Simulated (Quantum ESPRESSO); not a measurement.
# λ and ρ(T) of NbC (Fm-3m) from pw.x, ph.x and EPW, part 5 of 5

How strongly do phonons scatter the electrons of NbC (Fm-3m), and how dense must the meshes be?

Quantum ESPRESSO 7.5; DFT LDA, scalar-relativistic, plane waves, PseudoDojo 0.4.1 norm-conserving pseudopotentials.

So far, coupling constant λ: step 8 (coupling and Tc: fine k 16×16×16, q 8×8×8, width 0.15 eV, window 0.61 eV) 1.14; step 12 (coupling and Tc: fine k 26×26×26, q 13×13×13, width 0.1 eV, window 0.41 eV) 0.841. Also resistivity at 300 K (μΩ cm): step 9 (resistivity: fine k 20×20×20, q 10×10×10, adaptive width …) 26.4; step 11 (fine q mesh 13×13×13, fine mesh 26×26×26) 17.1.

### 13. Resistivity: fine k 32×32×32, q 16×16×16, adaptive width, window 0.32 eV

At these temperatures only states within a few k_B T of the Fermi level carry current, so the mesh must be dense; it is refined.

File bte-3.in:

```
--
 &inputepw
    prefix='x',
    outdir='./tmp',
    dvscf_dir='./save',
    elph=.true.,
    etf_mem=1,
    nbndsub=10,
    bands_skipped='exclude_bands = 1-4',
    use_ws=.true.,
    vme='wannier',
    asr_typ='crystal',
    nk1=9,
    nk2=9,
    nk3=9,
    nq1=3,
    nq2=3,
    nq3=3,
    amass(1)=92.9064,
    amass(2)=12.011,
    epwwrite=.false.,
    epwread=.true.,
    wannierize=.false.,
    nkf1=32,
    nkf2=32,
    nkf3=32,
    nqf1=16,
    nqf2=16,
    nqf3=16,
    mp_mesh_k=.true.,
    scattering=.true.,
    iterative_bte=.true.,
    epmatkqread=.false.,
    assume_metal=.true.,
    int_mob=.false.,
    carrier=.false.,
    ngaussw=-99,
    mob_maxiter=200,
    broyden_beta=0.7,
    fsthick=0.32,
    degaussw=0.0,
    nstemp=6,
    temps=150 200 273 300 400 500,
    restart=.false.,
    selecqread=.false.,
 /
```

Started as:

```
> OMP_NUM_THREADS=1 mpirun -n 8 epw.x -nk 8 -in bte-3.in > bte-3.out
```

The program printed:

```text
[the first part of the log is left out]
     =============================================================================================
     Start solving iterative Boltzmann Transport Equation
     =============================================================================================
     Iteration number:         1
     =============================================================================================
       Temp     Fermi        DOS        Population SR                 Conductivity
        [K]      [eV]    [states/Ry] [carriers per cell]               [Ohm.cm]^-1
     =============================================================================================
      150.000  19.2975   0.42433E+01   0.00000E+00    0.805743E+05   -0.261218E-13   -0.413145E-13
                                       0.31086E-14    0.522436E-13    0.805743E+05   -0.296047E-12
                                       0.17764E-14    0.111878E-13   -0.522436E-13    0.805743E+05
      200.000  19.2961   0.43901E+01   0.44409E-15    0.692189E+05   -0.696582E-13   -0.152424E-12
                                      -0.44409E-15    0.870727E-14    0.692189E+05    0.783654E-13
                                      -0.22204E-14    0.219415E-13   -0.130609E-12    0.692189E+05
      273.000  19.2937   0.10174E+01   0.00000E+00    0.540631E+05    0.217682E-13   -0.699504E-14
                                       0.44409E-15    0.217682E-13    0.540631E+05    0.174145E-13
                                      -0.44409E-15   -0.111729E-13    0.296047E-12    0.540631E+05
      300.000  19.2927   0.67757E+00  -0.22204E-15    0.495741E+05    0.565973E-13   -0.222910E-14
                                      -0.44409E-15   -0.435364E-14    0.495741E+05   -0.653045E-13
                                       0.44409E-15    0.240550E-13    0.565973E-13    0.495741E+05
      400.000  19.2894   0.50923E+01   0.00000E+00    0.374336E+05   -0.435364E-14    0.741882E-14
                                      -0.33307E-15   -0.174145E-13    0.374336E+05    0.115371E-12
                                      -0.11102E-15    0.971868E-14    0.195914E-13    0.374336E+05
      500.000  19.2867   0.55440E+01  -0.11102E-15    0.299719E+05    0.108841E-13    0.570516E-14
                                      -0.49960E-15   -0.185030E-13    0.299719E+05    0.217682E-13
                                      -0.72164E-15    0.188625E-13   -0.130609E-13    0.299719E+05
                                                      0.805743E+05    Max error
     [...]
     Iteration number:        16
     =============================================================================================
       Temp     Fermi        DOS        Population SR                 Conductivity
        [K]      [eV]    [states/Ry] [carriers per cell]               [Ohm.cm]^-1
     =============================================================================================
      150.000  19.2975   0.42433E+01   0.00000E+00    0.842418E+05    0.522436E-13    0.196297E-13
                                       0.17764E-14    0.870727E-13    0.842418E+05    0.348291E-13
                                       0.88818E-15    0.372823E-13    0.000000E+00    0.842418E+05
      200.000  19.2961   0.43901E+01   0.00000E+00    0.726509E+05   -0.870727E-14    0.430007E-14
                                       0.17764E-14   -0.522436E-13    0.726509E+05    0.522436E-13
                                       0.17764E-14    0.100282E-12    0.278633E-12    0.726509E+05
      273.000  19.2937   0.10174E+01   0.22204E-15    0.569615E+05   -0.130609E-13   -0.200626E-13
                                      -0.88818E-15   -0.609509E-13    0.569615E+05    0.348291E-13
                                       0.00000E+00    0.192809E-13    0.278633E-12    0.569615E+05
      300.000  19.2927   0.67757E+00   0.00000E+00    0.522818E+05   -0.130609E-13   -0.240035E-13
                                       0.17764E-14   -0.348291E-13    0.522818E+05   -0.252511E-12
                                       0.00000E+00    0.327418E-13   -0.113195E-12    0.522818E+05
      400.000  19.2894   0.50923E+01   0.11102E-15    0.395644E+05   -0.870727E-14   -0.346994E-14
                                       0.66613E-15   -0.653045E-14    0.395644E+05    0.243804E-12
                                      -0.55511E-15    0.292937E-13    0.156731E-12    0.395644E+05
      500.000  19.2867   0.55440E+01   0.11102E-15    0.317090E+05   -0.108841E-14   -0.191714E-14
                                       0.94369E-15    0.435364E-14    0.317090E+05    0.838075E-13
                                      -0.11102E-15    0.578821E-14   -0.119725E-13    0.317090E+05
                                                      0.705302E-06    Max error
```

Elapsed: 13 min, on 8 MPI ranks of Arm Neoverse V1, shared host; 1.8 h of CPU time.

This step gave:

```
resistivity at 300 K : 19.13 μΩ cm
```

Resistivity, by row:

| T (K) | rho_xx (μΩ cm) | rho_yy | rho_zz | relaxation-time approximation, mean of the axes (μΩ cm) |
| --- | --- | --- | --- | --- |
| 150 | 11.87 | 11.87 | 11.87 | 10.1 |
| 200 | 13.76 | 13.76 | 13.76 | 11.63 |
| 273 | 17.56 | 17.56 | 17.56 | 14.73 |
| 300 | 19.13 | 19.13 | 19.13 | 16.03 |
| 400 | 25.28 | 25.28 | 25.28 | 21.1 |
| 500 | 31.54 | 31.54 | 31.54 | 26.3 |

ρ(300 K) = 19.1 μΩ cm, against 17.1 before (+12 %); the relaxation-time start gave 16.0. The largest adaptive width printed is 0.31 eV, against a window of 0.32 eV outside which no state is counted.

### 14. Coupling and Tc: fine k 26×26×26, q 13×13×13, width 0.05 eV, window 0.3 eV

The sum is repeated with other delta width and window to test it.

File a2f-3.in:

```
--
 &inputepw
    prefix='x',
    outdir='./tmp',
    dvscf_dir='./save',
    elph=.true.,
    etf_mem=1,
    nbndsub=10,
    bands_skipped='exclude_bands = 1-4',
    use_ws=.true.,
    vme='wannier',
    asr_typ='crystal',
    nk1=9,
    nk2=9,
    nk3=9,
    nq1=3,
    nq2=3,
    nq3=3,
    amass(1)=92.9064,
    amass(2)=12.011,
    epwwrite=.false.,
    epwread=.true.,
    wannierize=.false.,
    nkf1=26,
    nkf2=26,
    nkf3=26,
    nqf1=13,
    nqf2=13,
    nqf3=13,
    mp_mesh_k=.true.,
    ephwrite=.true.,
    eliashberg=.true.,
    liso=.true.,
    limag=.true.,
    tc_linear=.true.,
    tc_linear_solver='lapack',
    fsthick=0.3,
    degaussw=0.05,
    degaussq=0.5,
    nqstep=500,
    muc=0.13,
    wscut=0.3,
    nsiter=500,
    nstemp=7,
    temps=0.5 1.0 2.0 4.0 8.0 16.0 32.0,
 /
```

Started as:

```
> OMP_NUM_THREADS=1 mpirun -n 8 epw.x -nk 8 -in a2f-3.in > a2f-3.out
```

The program printed:

```text
[the first part of the log is left out]
            Electron smearing (eV) =    0.500000000000000D-01
                 Fermi window (eV) =    0.300000000000000D+00
     Finish writing .ephmat files
     ===================================================================
     Memory usage:  VmHWM =        79Mb
                   VmPeak =       554Mb
     ===================================================================
     Finish writing dos file x.dos
     Finish writing phdos files x.phdos and x.phdos_proj
     ===================================================================
     Solve isotropic Eliashberg equations
     ===================================================================
     Finish reading freq file
                  Fermi level (eV) =     1.9270358560E+01
     DOS(states/spin/eV/Unit Cell) =     4.5880981047E-01
            Electron smearing (eV) =     5.0000000000E-02
                 Fermi window (eV) =     3.0000000000E-01
     Nr irreducible k-points within the Fermi shell =       104 out of       511
           3 bands within the Fermi window
     Finish reading egnv file
     Max nr of q-points =       462
     Finish reading ikmap files
     Start reading .ephmat files
     Finish reading .ephmat files
     a2f file is not found to estimate initial gap: calculating a2f files
     Finish reading a2f file
     Electron-phonon coupling strength =    1.1120366
     Estimated Tc using McMillan expression =  23.8016 K for muc =   0.1300
     Estimated Tc using Allen-Dynes modified McMillan expression =  25.6008 K
     Estimated Tc using SISSO machine learning model =  26.7204 K
     Estimated w_log =  28.8475 meV
     Estimated BCS superconducting gap using McMillan Tc =   3.6099 meV
     WARNING WARNING WARNING
     The code may crash since tempsmax =   32.000 K is larger than McMillan Tc =    23.802 K
     Start: Solving (isotropic) linearized Eliashberg equation with solver = lapack
     For the first Temp.    0.50  K
       Total number of frequency points nsiw(     1) =   1108
       Cutoff frequency wscut =     0.3001
     Superconducting transition temp. Tc is the one which has Max. eigenvalue close to 1
      -----------------------------------------------------------------
             Temp.       Max.         nsiw     wscut    Nr. of iters
             (K)       eigenvalue    (itemp)   (eV)      to Converge
      -----------------------------------------------------------------
             0.50      4.7955703     1108      0.3001        1
             1.00      4.1251719      554      0.3002        1
             2.00      3.4580471      277      0.3005        1
             4.00      2.7956801      139      0.3021        1
             8.00      2.1405198       69      0.3010        1
            16.00      1.4951581       35      0.3075        1
            32.00      0.8712419       17      0.3032        1
      -----------------------------------------------------------------
     Finish: Solving (isotropic) linearized Eliashberg equation
```

Wall time 6.5 min (8 MPI ranks); 52 min of CPU time.

Numbers from this step:

```yaml
coupling_constant_lambda: 1.112
log_mean_phonon_energy_omega_log: 28.85 meV
density_of_states_at_the_fermi_level: 0.4588 states/eV a spin and cell
```

The a2F has structure finer than the step of the table below, so its rows give means over 2.5 meV, whole bins alone (the curve runs from 0.188 to 93.4 meV). Peaks (meV: height): 19.72: 1.06, 24.98: 1.23, 29.49: 0.410, 70.82: 0.928, 76.08: 1.04.

Table of a2F by phonon energy; means over each step:

phonon energy (meV), a2F and a bar:
```
      2.5       0.00 
      5.0       0.00 
      7.5       0.00 
     10.0       0.01 
     12.5       0.01 
     15.0       0.11 ####
     17.5       0.64 #####################
     20.0       0.86 ############################
     22.5       0.46 ###############
     25.0       0.91 ##############################
     27.5       0.31 ##########
     30.0       0.38 ############
     32.5       0.18 ######
     35.0       0.00 
     37.5       0.00 
     40.0       0.00 
     42.5       0.00 
     45.0       0.00 
     47.5       0.00 
     50.0       0.00 
     52.5       0.00 
     55.0       0.00 
     57.5       0.00 
     60.0       0.00 
     62.5       0.00 
     65.0       0.01 
     67.5       0.31 ##########
     70.0       0.79 ##########################
     72.5       0.70 #######################
     75.0       0.91 ##############################
     77.5       0.59 ###################
     80.0       0.24 ########
     82.5       0.09 ###
     85.0       0.04 #
     87.5       0.00 
     90.0       0.00
```

λ = 1.11 and ħω_log = 28.8 meV, against 0.841 and 29.3 with fine k 26×26×26, q 13×13×13, width 0.1 eV (+32 % in λ). The eigenvalue passes 1 near 28 K.

### 15. Coupling and Tc: fine k 32×32×32, q 16×16×16, width 0.1 eV, window 0.41 eV

The sum is repeated with other meshes, delta width and window to test it.

a2f-4.in, as its differences from a2f-3.in of step 14:

```diff
@@ -23,8 +23,8 @@
     wannierize=.false.,
-    nkf1=26,
-    nkf2=26,
-    nkf3=26,
-    nqf1=13,
-    nqf2=13,
-    nqf3=13,
+    nkf1=32,
+    nkf2=32,
+    nkf3=32,
+    nqf1=16,
+    nqf2=16,
+    nqf3=16,
     mp_mesh_k=.true.,
@@ -36,4 +36,4 @@
     tc_linear_solver='lapack',
-    fsthick=0.3,
-    degaussw=0.05,
+    fsthick=0.41,
+    degaussw=0.1,
     degaussq=0.5,
```

Started as:

```
> OMP_NUM_THREADS=1 mpirun -n 8 epw.x -nk 8 -in a2f-4.in > a2f-4.out
```

The program printed:

```text
[the first part of the log is left out]
            Electron smearing (eV) =    0.100000000000000D+00
                 Fermi window (eV) =    0.410000000000000D+00
     Finish writing .ephmat files
     ===================================================================
     Memory usage:  VmHWM =        79Mb
                   VmPeak =       555Mb
     ===================================================================
     Finish writing dos file x.dos
     Finish writing phdos files x.phdos and x.phdos_proj
     ===================================================================
     Solve isotropic Eliashberg equations
     ===================================================================
     Finish reading freq file
                  Fermi level (eV) =     1.9292984142E+01
     DOS(states/spin/eV/Unit Cell) =     3.5957903581E-01
            Electron smearing (eV) =     1.0000000000E-01
                 Fermi window (eV) =     4.1000000000E-01
     Nr irreducible k-points within the Fermi shell =       258 out of       897
           5 bands within the Fermi window
     Finish reading egnv file
     Max nr of q-points =      1234
     Finish reading ikmap files
     Start reading .ephmat files
     Finish reading .ephmat files
     a2f file is not found to estimate initial gap: calculating a2f files
     Finish reading a2f file
     Electron-phonon coupling strength =    0.7996416
     Estimated Tc using McMillan expression =  13.1999 K for muc =   0.1300
     Estimated Tc using Allen-Dynes modified McMillan expression =  13.7896 K
     Estimated Tc using SISSO machine learning model =  13.3856 K
     Estimated w_log =  30.0769 meV
     Estimated BCS superconducting gap using McMillan Tc =   2.0020 meV
     WARNING WARNING WARNING
     The code may crash since tempsmax =   32.000 K is larger than McMillan Tc =    13.200 K
     Start: Solving (isotropic) linearized Eliashberg equation with solver = lapack
     For the first Temp.    0.50  K
       Total number of frequency points nsiw(     1) =   1108
       Cutoff frequency wscut =     0.3001
     Superconducting transition temp. Tc is the one which has Max. eigenvalue close to 1
      -----------------------------------------------------------------
             Temp.       Max.         nsiw     wscut    Nr. of iters
             (K)       eigenvalue    (itemp)   (eV)      to Converge
      -----------------------------------------------------------------
             0.50      3.2301338     1108      0.3001        1
             1.00      2.7731119      554      0.3002        1
             2.00      2.3183746      277      0.3005        1
             4.00      1.8670232      139      0.3021        1
             8.00      1.4206105       69      0.3010        1
            16.00      0.9816864       35      0.3075        1
            32.00      0.5577845       17      0.3032        1
      -----------------------------------------------------------------
     Finish: Solving (isotropic) linearized Eliashberg equation
```

Run time: 15 min. Hardware: 8 MPI ranks; 2 h of CPU time.

This step gave:

* coupling constant λ: 0.7996
* log mean phonon energy ħω_log: 30.08 meV
* density of states at the Fermi level: 0.3596 states/eV a spin and cell
* Fermi level on the fine mesh: 19.29 eV

The a2F has structure finer than the step of the table below, so its rows give means over 5 meV, whole bins alone (the curve runs from 0.188 to 93.7 meV). Peaks (meV: height): 19.8: 0.866, 25.1: 0.784, 30.3: 0.345, 70.3: 0.758, 75.6: 0.721.

The a2F by phonon energy; means over each step:

phonon energy (meV), a2F and a bar:
```
        5      0.001 
       10      0.003 
       15      0.091 ####
       20      0.535 ##########################
       25      0.447 ######################
       30      0.269 #############
       35      0.007 
       40      0.000 
       45      0.000 
       50      0.000 
       55      0.000 
       60      0.000 
       65      0.039 ##
       70      0.614 ##############################
       75      0.617 ##############################
       80      0.194 #########
       85      0.025 #
       90      0.000
```

Tc lies where the eigenvalue is 1; mu* = 0.13. Eigenvalue against temperature:

| T (K) | largest eigenvalue of the linearised gap equation |
| --- | --- |
| 0.5 | 3.23 |
| 1 | 2.773 |
| 2 | 2.318 |
| 4 | 1.867 |
| 8 | 1.421 |
| 16 | 0.9817 |
| 32 | 0.5578 |

λ = 0.800 and ħω_log = 30.1 meV, against 1.11 and 28.8 with fine k 26×26×26, q 13×13×13, width 0.05 eV (-28 % in λ). The eigenvalue passes 1 near 16 K.

### 16. What came out

```
Wannier functions, band error                                                  : 10 functions; 7 meV r.m.s.
coupling constant λ, fine k 32×32×32, q 16×16×16, width 0.1 eV, window 0.41 eV : 0.800
ħω_log                                                                         : 30.1 meV
Tc at μ* = 0.13, Allen–Dynes                                                   : 14 K
resistivity at 300 K, 20×20×20                                                 : 26.4 μΩ cm
resistivity at 300 K, 26×26×26                                                 : 17.1 μΩ cm
resistivity at 300 K, 32×32×32                                                 : 19.1 μΩ cm
```

In words: Step 14: Twice the integral of α²F/ω over this curve gives λ = 1.1, half of it from below 24.2 meV. Step 15: The coupling constant from the curve is λ = 0.81; modes below 25.1 meV give half. Step 15: Distinct peaks of the a2F stand at 19.8, 25.1, 30.3, 70.3 and 75.6 meV; the one at 19.8 meV is strongest. On the finest meshes run, NbC (Fm-3m) has λ = 0.80 and a phonon-limited resistivity of 19.1 μΩ cm at 300 K. The last refinement of the mesh moved the resistivity by 12 %, so it is not converged, and no rank of the meshes against a measured value means much. On the finest mesh the adaptive width still reaches 0.31 eV against a window of 0.32 eV; the window, which cuts off final states, was not widened. N(E_F) runs from 0.36 to 0.46 states/eV a spin over these sums; λ is quoted for fine k 32×32×32, q 16×16×16, width 0.1 eV, and it is not converged. The Eliashberg Tc is interpolated in log T between temperatures a factor of two apart, and its μ* acts up to a cut-off of 0.3 eV, so it weighs less than the same number in Allen and Dynes's formula. The relaxed volume lies -2.6 % from the database entry, which shifts the phonons and with them λ and ρ. Over the sums on sound settings, λ spans 0.800 to 1.14, and the Allen–Dynes Tc 14 to 29 K. Between 150 and 500 K the resistivity rises by a factor of 2.66, against 3.33 for a straight line through the origin; phonon scattering should fall faster than that line on cooling, so the temperature dependence is not converged. The rows at 150, 200, 273, 300 and 400 K moved by more than 10 % in the last refinement. The Sommerfeld coefficient follows from γ = (π²/3) k_B² N(E_F)(1 + λ), with twice the density of states a spin that EPW reads on the fine mesh at this width. The q mesh of ph.x (3×3×3), the k mesh and smearing of the ground state (9×9×9) and EPW's coarse k mesh (9×9×9) were not varied. Only scattering by harmonic phonons counts; impurities, grain boundaries and thermal expansion are left out, and μ* is typed.

Calculation against experiment:

| quantity | measured | k 16×16×16, 0.15 eV | k 26×26×26, 0.1 eV | k 26×26×26, 0.05 eV | k 32×32×32, 0.1 eV | Allen–Dynes | Eliashberg |
| --- | --- | --- | --- | --- | --- | --- | --- |
| Sommerfeld coefficient γ (per mole of NbC) (mJ/(mol K²)) | 3.01 | 3.80 (+26.2 %) | 3.77 (+25.4 %) | 4.57 (+51.8 %) | 3.05 (+1.4 %) | - | - |
| superconducting transition temperature (μ* = 0.13) (kelvin) | 11.5 | - | - | - | - | 13.79 (+19.9 %) | 15.54 (+35.2 %) |

Measured values from arxiv:2010.14259 (2020) and arxiv:2006.02321 (2020).

Verdict: For the Sommerfeld coefficient γ, of the levels listed nearest comes k 32×32×32, 0.1 eV (+1.4 %, good agreement) and farthest k 26×26×26, 0.05 eV (+51.8 %, a clear miss). For the superconducting transition temperature, of the levels listed nearest comes Allen–Dynes (+19.9 %, fair agreement) and farthest Eliashberg (+35.2 %, a clear miss). Limits of convergence are named above.

[The logs of pw.x and epw.x are selected lines.]

[Logs are printed without paths, hosts, clocks, repeated set-up lines and the standing remarks that a program may print on its own settings, such as how far it seeks lower states.]

[Hosts, paths, dates, database ids (printed as entryN), source tags and the programs' standing remarks are cut or masked in the printed files.]
